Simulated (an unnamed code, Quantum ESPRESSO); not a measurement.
# CsI (Pm-3m): converging a phonon run, part 3 of 5

Aim: how the phonons of CsI (Pm-3m) move with one setting.

Quantum ESPRESSO 7.5; DFT PBEsol, scalar-relativistic, plane waves, PseudoDojo norm-conserving pseudopotentials.

So far. Step 9 (Linear response at Γ, alpha_mix 0.3): The highest optical mode without the LO-TO term lies at 57.8 cm⁻¹, +0.0 from the run before; 34 response iterations. The relaxed cell has a = 4.508 Å (conventional setting).

## Step 10: Linear response at Γ, alpha_mix 0.5

It starts from a fresh copy of the ground state of step 4.

File ph.in:

```
phonons
 &inputph
    prefix='x',
    outdir='./tmp',
    fildyn='s.dyn',
    tr2_ph=1.0d-18,
    epsil=.true.,
    alpha_mix(1)=0.5,
    niter_ph=60,
 /
0.000000000000 0.000000000000 0.000000000000
```

The run is started by

```console
$ OMP_NUM_THREADS=1 mpirun -n 2 ph.x -nk 2 -in ph.in > ph.out
```

What it wrote:

```text
[banners, grids, parts of the stress and lines that vanish by symmetry left out]
[banner, memory and clock lines left out]
Program PHONON v.7.5

[...]
Exchange-correlation= PBESOL
                           (   1   4  10   8   0   0   0)
[...]
kinetic-energy cut-off    =      70.0000  Ry
     charge density cut-off    =     280.0000  Ry
     convergence threshold     =      1.0E-18
[...]
Exchange-correlation= PBESOL
                           (   1   4  10   8   0   0   0)
[...]
q = (   0.0000000   0.0000000   0.0000000 )
     49 Sym.Ops. (with q -> -q+G )
     G cutoff =  514.6904  (  48885 G-vectors)     FFT grid: ( 45, 45, 45)
     number of k points=    10
[...]
Mode symmetry, O_h (m-3m)  point group:
[...]
Dielectric constant
[...]
End of electric fields calculation
          Dielectric constant in cartesian axis
          (       3.589717623       0.000000000       0.000000000 )
[...]
Ey  (        0.00000        1.32411        0.00000 )
      Ez  (        0.00000        0.00000        1.32411 )
           atom    2  I     Mean Z*:       -1.38366
      Ex  (       -1.38366        0.00000        0.00000 )
      Ey  (        0.00000       -1.38366        0.00000 )
      Ez  (        0.00000        0.00000       -1.38366 )
          Effective charges Sum: Mean:       -0.05955
[...]
Effective charges (d Force / dE) in cartesian axis with asr applied:
           atom    1  Cs    Mean Z*:        1.35388
[...]
atom    2  I     Mean Z*:       -1.35388
[...]
q = (    0.000000000   0.000000000   0.000000000 )
[...]
freq (    1) =      -0.052253 [THz] =      -1.742977 [cm-1]
     freq (    2) =      -0.052253 [THz] =      -1.742977 [cm-1]
     freq (    3) =      -0.052253 [THz] =      -1.742977 [cm-1]
     freq (    4) =       1.733074 [THz] =      57.809123 [cm-1]
     freq (    5) =       1.733074 [THz] =      57.809123 [cm-1]
     freq (    6) =       1.733074 [THz] =      57.809123 [cm-1]
[...]
Mode symmetry, O_h (m-3m)  point group:
     freq (   1-   3) =         -1.7  [cm-1]   --> T_1u G_15  G_4- I
     freq (   4-   6) =         57.8  [cm-1]   --> T_1u G_15  G_4- I
```

The highest optical mode without the LO-TO term lies at 57.8 cm⁻¹, +0.0 from the run before; 27 response iterations.

## Step 11: Zone-centre response, alpha_mix 0.7

It starts from a fresh copy of the ground state of step 4.

Changes to ph.in since step 10:

```diff
@@ -7,3 +7,3 @@
     epsil=.true.,
-    alpha_mix(1)=0.5,
+    alpha_mix(1)=0.7,
     niter_ph=60,
```

What it wrote:

```text
[banners, grids, parts of the stress and lines that vanish by symmetry left out]
[banner, memory and clock lines left out]
Program PHONON v.7.5

[...]
Exchange-correlation= PBESOL
                           (   1   4  10   8   0   0   0)
[...]
kinetic-energy cut-off    =      70.0000  Ry
     charge density cut-off    =     280.0000  Ry
     convergence threshold     =      1.0E-18
[...]
Exchange-correlation= PBESOL
                           (   1   4  10   8   0   0   0)
[...]
q = (   0.0000000   0.0000000   0.0000000 )
     49 Sym.Ops. (with q -> -q+G )
     G cutoff =  514.6904  (  48885 G-vectors)     FFT grid: ( 45, 45, 45)
     number of k points=    10
[...]
Mode symmetry, O_h (m-3m)  point group:
[...]
Dielectric constant
[...]
End of electric fields calculation
          Dielectric constant in cartesian axis
          (       3.589717197       0.000000000       0.000000000 )
[...]
Ey  (        0.00000        1.32411        0.00000 )
      Ez  (        0.00000        0.00000        1.32411 )
           atom    2  I     Mean Z*:       -1.38365
      Ex  (       -1.38365        0.00000        0.00000 )
      Ey  (        0.00000       -1.38365        0.00000 )
      Ez  (        0.00000        0.00000       -1.38365 )
          Effective charges Sum: Mean:       -0.05954
[...]
Effective charges (d Force / dE) in cartesian axis with asr applied:
           atom    1  Cs    Mean Z*:        1.35388
[...]
atom    2  I     Mean Z*:       -1.35388
[...]
q = (    0.000000000   0.000000000   0.000000000 )
[...]
freq (    1) =      -0.052282 [THz] =      -1.743954 [cm-1]
     freq (    2) =      -0.052282 [THz] =      -1.743954 [cm-1]
     freq (    3) =      -0.052282 [THz] =      -1.743954 [cm-1]
     freq (    4) =       1.733071 [THz] =      57.809039 [cm-1]
     freq (    5) =       1.733071 [THz] =      57.809039 [cm-1]
     freq (    6) =       1.733071 [THz] =      57.809039 [cm-1]
[...]
Mode symmetry, O_h (m-3m)  point group:
     freq (   1-   3) =         -1.7  [cm-1]   --> T_1u G_15  G_4- I
     freq (   4-   6) =         57.8  [cm-1]   --> T_1u G_15  G_4- I
```

The highest optical mode without the LO-TO term lies at 57.8 cm⁻¹, +0.0 from the run before; 25 response iterations.

## Step 12: Zone-centre response, alpha_mix 0.9

It starts from a fresh copy of the ground state of step 4.

Changes to ph.in since step 11:

```diff
@@ -7,3 +7,3 @@
     epsil=.true.,
-    alpha_mix(1)=0.7,
+    alpha_mix(1)=0.9,
     niter_ph=60,
```

What it wrote:

```text
[banners, grids, parts of the stress and lines that vanish by symmetry left out]
[banner, memory and clock lines left out]
Program PHONON v.7.5

[...]
Exchange-correlation= PBESOL
                           (   1   4  10   8   0   0   0)
[...]
kinetic-energy cut-off    =      70.0000  Ry
     charge density cut-off    =     280.0000  Ry
     convergence threshold     =      1.0E-18
[...]
Exchange-correlation= PBESOL
                           (   1   4  10   8   0   0   0)
[...]
q = (   0.0000000   0.0000000   0.0000000 )
     49 Sym.Ops. (with q -> -q+G )
     G cutoff =  514.6904  (  48885 G-vectors)     FFT grid: ( 45, 45, 45)
     number of k points=    10
[...]
Mode symmetry, O_h (m-3m)  point group:
[...]
Dielectric constant
[...]
End of electric fields calculation
          Dielectric constant in cartesian axis
          (       3.589716973       0.000000000       0.000000000 )
[...]
Ey  (        0.00000        1.32412        0.00000 )
      Ez  (        0.00000        0.00000        1.32412 )
           atom    2  I     Mean Z*:       -1.38365
      Ex  (       -1.38365        0.00000        0.00000 )
      Ey  (        0.00000       -1.38365        0.00000 )
      Ez  (        0.00000        0.00000       -1.38365 )
          Effective charges Sum: Mean:       -0.05954
[...]
Effective charges (d Force / dE) in cartesian axis with asr applied:
           atom    1  Cs    Mean Z*:        1.35388
[...]
atom    2  I     Mean Z*:       -1.35388
[...]
q = (    0.000000000   0.000000000   0.000000000 )
[...]
freq (    1) =      -0.050926 [THz] =      -1.698708 [cm-1]
     freq (    2) =      -0.050926 [THz] =      -1.698708 [cm-1]
     freq (    3) =      -0.050926 [THz] =      -1.698708 [cm-1]
     freq (    4) =       1.733011 [THz] =      57.807033 [cm-1]
     freq (    5) =       1.733011 [THz] =      57.807033 [cm-1]
     freq (    6) =       1.733011 [THz] =      57.807033 [cm-1]
[...]
Mode symmetry, O_h (m-3m)  point group:
     freq (   1-   3) =         -1.7  [cm-1]   --> T_1u G_15  G_4- I
     freq (   4-   6) =         57.8  [cm-1]   --> T_1u G_15  G_4- I
```

The highest optical mode without the LO-TO term lies at 57.8 cm⁻¹, +0.0 from the run before; 24 response iterations.

## Step 13: The series together: alpha_mix

No sum rule. Series, by row:

| alpha_mix | mode 1 (cm⁻¹) | mode 2 (cm⁻¹) | mode 3 (cm⁻¹) | mode 4 (cm⁻¹) | mode 5 (cm⁻¹) | mode 6 (cm⁻¹) | mean ε∞ | pressure (GPa) |
| --- | --- | --- | --- | --- | --- | --- | --- | --- |
| 0.1 | -1.61 | -1.61 | -1.61 | 57.81 | 57.81 | 57.81 | 3.59 | 0 |
| 0.3 | -1.83 | -1.83 | -1.83 | 57.81 | 57.81 | 57.81 | 3.59 | 0 |
| 0.5 | -1.74 | -1.74 | -1.74 | 57.81 | 57.81 | 57.81 | 3.59 | 0 |
| 0.7 | -1.74 | -1.74 | -1.74 | 57.81 | 57.81 | 57.81 | 3.59 | 0 |
| 0.9 | -1.7 | -1.7 | -1.7 | 57.81 | 57.81 | 57.81 | 3.59 | 0 |

## Step 14: Self-consistent run for the response, ecutrho 280 Ry

The density cutoff sets the real-space grid. Four times the wave cutoff is exact for the density of norm-conserving files; finer grids help exchange and correlation, core corrections and augmentation charges.

File scf.in:

```
 &control
    calculation='scf',
    prefix='x',
    outdir='./tmp',
    pseudo_dir='./pseudo',
    tprnfor=.true.,
    tstress=.true.,
 /
 &system
    ibrav=1,
    celldm(1)=8.51871082,
    nat=2,
    ntyp=2,
    ecutwfc=70.0,
    occupations='fixed',
    nbnd=10,
 /
 &electrons
    conv_thr=1.0d-12,
    mixing_beta=0.7,
    electron_maxstep=100,
 /
ATOMIC_SPECIES
 Cs    132.9055  Cs.upf
 I     126.9045  I.upf
ATOMIC_POSITIONS crystal
 Cs     0.000000000   0.000000000   0.000000000
 I      0.500000000   0.500000000   0.500000000
K_POINTS automatic
 4 4 4 0 0 0
```

The run is started by

```console
$ OMP_NUM_THREADS=1 mpirun -n 2 pw.x -nk 2 -in scf.in > scf.out
```

What it wrote:

```text
[banners, grids, parts of the stress and lines that vanish by symmetry left out]
[banner, memory and clock lines left out]
Program PWSCF v.7.5

[...]
kinetic-energy cutoff     =      70.0000  Ry
     charge density cutoff     =     280.0000  Ry
     scf convergence threshold =      1.0E-12
[...]
Exchange-correlation= PBESOL
                           (   1   4  10   8   0   0   0)
[...]
48 Sym. Ops., with inversion, found
[...]
number of k points=    10
[...]
End of self-consistent calculation
[...]
highest occupied, lowest unoccupied level (ev):     3.3615    7.1984
!    total energy              =     -72.87156034 Ry
[...]
convergence has been achieved in  11 iterations
[...]
atom    1 type  1   force =     0.00000000    0.00000000    0.00000000
     atom    2 type  2   force =     0.00000000    0.00000000    0.00000000
     Total force =     0.000000     Total SCF correction =     0.000000
[...]
total   stress  (Ry/bohr**3)                   (kbar)     P=       -0.01
[...]
XML data file, charge density, pseudopotentials, collected wavefunctions
```

## Step 15: Linear response at Γ, ecutrho 280 Ry

It starts from a fresh copy of the ground state of step 14.

Changes to ph.in since step 12:

```diff
@@ -7,4 +7,2 @@
     epsil=.true.,
-    alpha_mix(1)=0.9,
-    niter_ph=60,
  /
```

The run is started by

```console
$ OMP_NUM_THREADS=1 mpirun -n 2 ph.x -nk 2 -in ph.in > ph.out
```

What it wrote:

```text
[banners, grids, parts of the stress and lines that vanish by symmetry left out]
[banner, memory and clock lines left out]
Program PHONON v.7.5

[...]
Exchange-correlation= PBESOL
                           (   1   4  10   8   0   0   0)
[...]
kinetic-energy cut-off    =      70.0000  Ry
     charge density cut-off    =     280.0000  Ry
     convergence threshold     =      1.0E-18
[...]
Exchange-correlation= PBESOL
                           (   1   4  10   8   0   0   0)
[...]
q = (   0.0000000   0.0000000   0.0000000 )
     49 Sym.Ops. (with q -> -q+G )
     G cutoff =  514.6904  (  48885 G-vectors)     FFT grid: ( 45, 45, 45)
     number of k points=    10
[...]
Mode symmetry, O_h (m-3m)  point group:
[...]
Dielectric constant
[...]
End of electric fields calculation
          Dielectric constant in cartesian axis
          (       3.589717202       0.000000000       0.000000000 )
[...]
Ey  (        0.00000        1.32411        0.00000 )
      Ez  (        0.00000        0.00000        1.32411 )
           atom    2  I     Mean Z*:       -1.38365
      Ex  (       -1.38365        0.00000        0.00000 )
      Ey  (        0.00000       -1.38365        0.00000 )
      Ez  (        0.00000        0.00000       -1.38365 )
          Effective charges Sum: Mean:       -0.05954
[...]
Effective charges (d Force / dE) in cartesian axis with asr applied:
           atom    1  Cs    Mean Z*:        1.35388
[...]
atom    2  I     Mean Z*:       -1.35388
[...]
q = (    0.000000000   0.000000000   0.000000000 )
[...]
freq (    1) =      -0.052277 [THz] =      -1.743764 [cm-1]
     freq (    2) =      -0.052277 [THz] =      -1.743764 [cm-1]
     freq (    3) =      -0.052277 [THz] =      -1.743764 [cm-1]
     freq (    4) =       1.733073 [THz] =      57.809078 [cm-1]
     freq (    5) =       1.733073 [THz] =      57.809078 [cm-1]
     freq (    6) =       1.733073 [THz] =      57.809078 [cm-1]
[...]
Mode symmetry, O_h (m-3m)  point group:
     freq (   1-   3) =         -1.7  [cm-1]   --> T_1u G_15  G_4- I
     freq (   4-   6) =         57.8  [cm-1]   --> T_1u G_15  G_4- I
```

The highest optical mode without the LO-TO term lies at 57.8 cm⁻¹.

## Step 16: Ground state, ecutrho 420 Ry

Changes to scf.in since step 14:

```diff
@@ -14,2 +14,3 @@
     ecutwfc=70.0,
+    ecutrho=420.0,
     occupations='fixed',
```

The run is started by

```console
$ OMP_NUM_THREADS=1 mpirun -n 2 pw.x -nk 2 -in scf.in > scf.out
```

What it wrote:

```text
[banners, grids, parts of the stress and lines that vanish by symmetry left out]
[banner, memory and clock lines left out]
Program PWSCF v.7.5

[...]
kinetic-energy cutoff     =      70.0000  Ry
     charge density cutoff     =     420.0000  Ry
     scf convergence threshold =      1.0E-12
[...]
Exchange-correlation= PBESOL
                           (   1   4  10   8   0   0   0)
[...]
48 Sym. Ops., with inversion, found
[...]
number of k points=    10
[...]
End of self-consistent calculation
[...]
highest occupied, lowest unoccupied level (ev):     3.3615    7.1984
!    total energy              =     -72.87156034 Ry
[...]
convergence has been achieved in  11 iterations
[...]
atom    1 type  1   force =     0.00000000    0.00000000    0.00000000
     atom    2 type  2   force =     0.00000000    0.00000000    0.00000000
     Total force =     0.000000     Total SCF correction =     0.000000
[...]
total   stress  (Ry/bohr**3)                   (kbar)     P=       -0.01
[...]
XML data file, charge density, pseudopotentials, collected wavefunctions
```

## Step 17: Linear response at Γ, ecutrho 420 Ry

It starts from a fresh copy of the ground state of step 16.

ph.in is that of step 15.

The run is started by

```console
$ OMP_NUM_THREADS=1 mpirun -n 2 ph.x -nk 2 -in ph.in > ph.out
```

What it wrote:

```text
[banners, grids, parts of the stress and lines that vanish by symmetry left out]
[banner, memory and clock lines left out]
Program PHONON v.7.5

[...]
Exchange-correlation= PBESOL
                           (   1   4  10   8   0   0   0)
[...]
kinetic-energy cut-off    =      70.0000  Ry
     charge density cut-off    =     420.0000  Ry
     convergence threshold     =      1.0E-18
[...]
Exchange-correlation= PBESOL
                           (   1   4  10   8   0   0   0)
[...]
q = (   0.0000000   0.0000000   0.0000000 )
     49 Sym.Ops. (with q -> -q+G )
     G cutoff =  772.0356  (  89775 G-vectors)     FFT grid: ( 60, 60, 60)
     G cutoff =  514.6904  (  48885 G-vectors)  smooth grid: ( 45, 45, 45)
     number of k points=    10
[...]
Mode symmetry, O_h (m-3m)  point group:
[...]
Dielectric constant
[...]
End of electric fields calculation
          Dielectric constant in cartesian axis
[...]
Ey  (        0.00000        1.32410        0.00000 )
      Ez  (        0.00000        0.00000        1.32410 )
           atom    2  I     Mean Z*:       -1.38366
      Ex  (       -1.38366        0.00000        0.00000 )
      Ey  (        0.00000       -1.38366        0.00000 )
      Ez  (        0.00000        0.00000       -1.38366 )
          Effective charges Sum: Mean:       -0.05956
[...]
Effective charges (d Force / dE) in cartesian axis with asr applied:
           atom    1  Cs    Mean Z*:        1.35388
[...]
atom    2  I     Mean Z*:       -1.35388
[...]
q = (    0.000000000   0.000000000   0.000000000 )
[...]
freq (    1) =      -0.045971 [THz] =      -1.533435 [cm-1]
     freq (    2) =      -0.045971 [THz] =      -1.533435 [cm-1]
     freq (    3) =      -0.045971 [THz] =      -1.533435 [cm-1]
     freq (    4) =       1.733235 [THz] =      57.814502 [cm-1]
     freq (    5) =       1.733235 [THz] =      57.814502 [cm-1]
     freq (    6) =       1.733235 [THz] =      57.814502 [cm-1]
[...]
Mode symmetry, O_h (m-3m)  point group:
     freq (   1-   3) =         -1.5  [cm-1]   --> T_1u G_15  G_4- I
     freq (   4-   6) =         57.8  [cm-1]   --> T_1u G_15  G_4- I
```

The highest optical mode without the LO-TO term lies at 57.8 cm⁻¹, +0.0 from the run before.

## Step 18: Ground state, ecutrho 560 Ry

Changes to scf.in since step 16:

```diff
@@ -14,3 +14,3 @@
     ecutwfc=70.0,
-    ecutrho=420.0,
+    ecutrho=560.0,
     occupations='fixed',
```

The run is started by

```console
$ OMP_NUM_THREADS=1 mpirun -n 2 pw.x -nk 2 -in scf.in > scf.out
```

What it wrote:

```text
[banners, grids, parts of the stress and lines that vanish by symmetry left out]
[banner, memory and clock lines left out]
Program PWSCF v.7.5

[...]
kinetic-energy cutoff     =      70.0000  Ry
     charge density cutoff     =     560.0000  Ry
     scf convergence threshold =      1.0E-12
[...]
Exchange-correlation= PBESOL
                           (   1   4  10   8   0   0   0)
[...]
48 Sym. Ops., with inversion, found
[...]
number of k points=    10
[...]
End of self-consistent calculation
[...]
highest occupied, lowest unoccupied level (ev):     3.3615    7.1984
!    total energy              =     -72.87156034 Ry
[...]
convergence has been achieved in  11 iterations
[...]
atom    1 type  1   force =     0.00000000    0.00000000    0.00000000
     atom    2 type  2   force =     0.00000000    0.00000000    0.00000000
     Total force =     0.000000     Total SCF correction =     0.000000
[...]
total   stress  (Ry/bohr**3)                   (kbar)     P=       -0.01
[...]
XML data file, charge density, pseudopotentials, collected wavefunctions
```

## Step 19: Zone-centre response, ecutrho 560 Ry

It starts from a fresh copy of the ground state of step 18.

ph.in is that of step 17.

The run is started by

```console
$ OMP_NUM_THREADS=1 mpirun -n 2 ph.x -nk 2 -in ph.in > ph.out
```

What it wrote:

```text
[banners, grids, parts of the stress and lines that vanish by symmetry left out]
[banner, memory and clock lines left out]
Program PHONON v.7.5

[...]
Exchange-correlation= PBESOL
                           (   1   4  10   8   0   0   0)
[...]
kinetic-energy cut-off    =      70.0000  Ry
     charge density cut-off    =     560.0000  Ry
     convergence threshold     =      1.0E-18
[...]
Exchange-correlation= PBESOL
                           (   1   4  10   8   0   0   0)
[...]
q = (   0.0000000   0.0000000   0.0000000 )
     49 Sym.Ops. (with q -> -q+G )
     G cutoff = 1029.3807  ( 138601 G-vectors)     FFT grid: ( 72, 72, 72)
     G cutoff =  514.6904  (  48885 G-vectors)  smooth grid: ( 45, 45, 45)
     number of k points=    10
[...]
Mode symmetry, O_h (m-3m)  point group:
[...]
Dielectric constant
[...]
End of electric fields calculation
          Dielectric constant in cartesian axis
[...]
Ey  (        0.00000        1.32409        0.00000 )
      Ez  (        0.00000        0.00000        1.32409 )
           atom    2  I     Mean Z*:       -1.38365
      Ex  (       -1.38365        0.00000        0.00000 )
      Ey  (        0.00000       -1.38365        0.00000 )
      Ez  (        0.00000        0.00000       -1.38365 )
          Effective charges Sum: Mean:       -0.05957
[...]
Effective charges (d Force / dE) in cartesian axis with asr applied:
           atom    1  Cs    Mean Z*:        1.35387
[...]
atom    2  I     Mean Z*:       -1.35387
[...]
q = (    0.000000000   0.000000000   0.000000000 )
[...]
freq (    1) =      -0.040277 [THz] =      -1.343480 [cm-1]
     freq (    2) =      -0.040277 [THz] =      -1.343480 [cm-1]
     freq (    3) =      -0.040277 [THz] =      -1.343480 [cm-1]
     freq (    4) =       1.733375 [THz] =      57.819162 [cm-1]
     freq (    5) =       1.733375 [THz] =      57.819162 [cm-1]
     freq (    6) =       1.733375 [THz] =      57.819162 [cm-1]
[...]
Mode symmetry, O_h (m-3m)  point group:
     freq (   1-   3) =         -1.3  [cm-1]   --> T_1u G_15  G_4- I
     freq (   4-   6) =         57.8  [cm-1]   --> T_1u G_15  G_4- I
```

The highest optical mode without the LO-TO term lies at 57.8 cm⁻¹, +0.0 from the run before.

(Part 3 of 5 ends here.)

[Host names and launcher messages were left out of these logs when they were recorded.]

[Logs are printed without paths, hosts, clocks, repeated set-up lines and the standing remarks that a program may print on its own settings, such as how far it seeks lower states.]

[Hosts, paths, dates, database ids (printed as entryN), source tags and the programs' standing remarks are cut or masked in the printed files.]
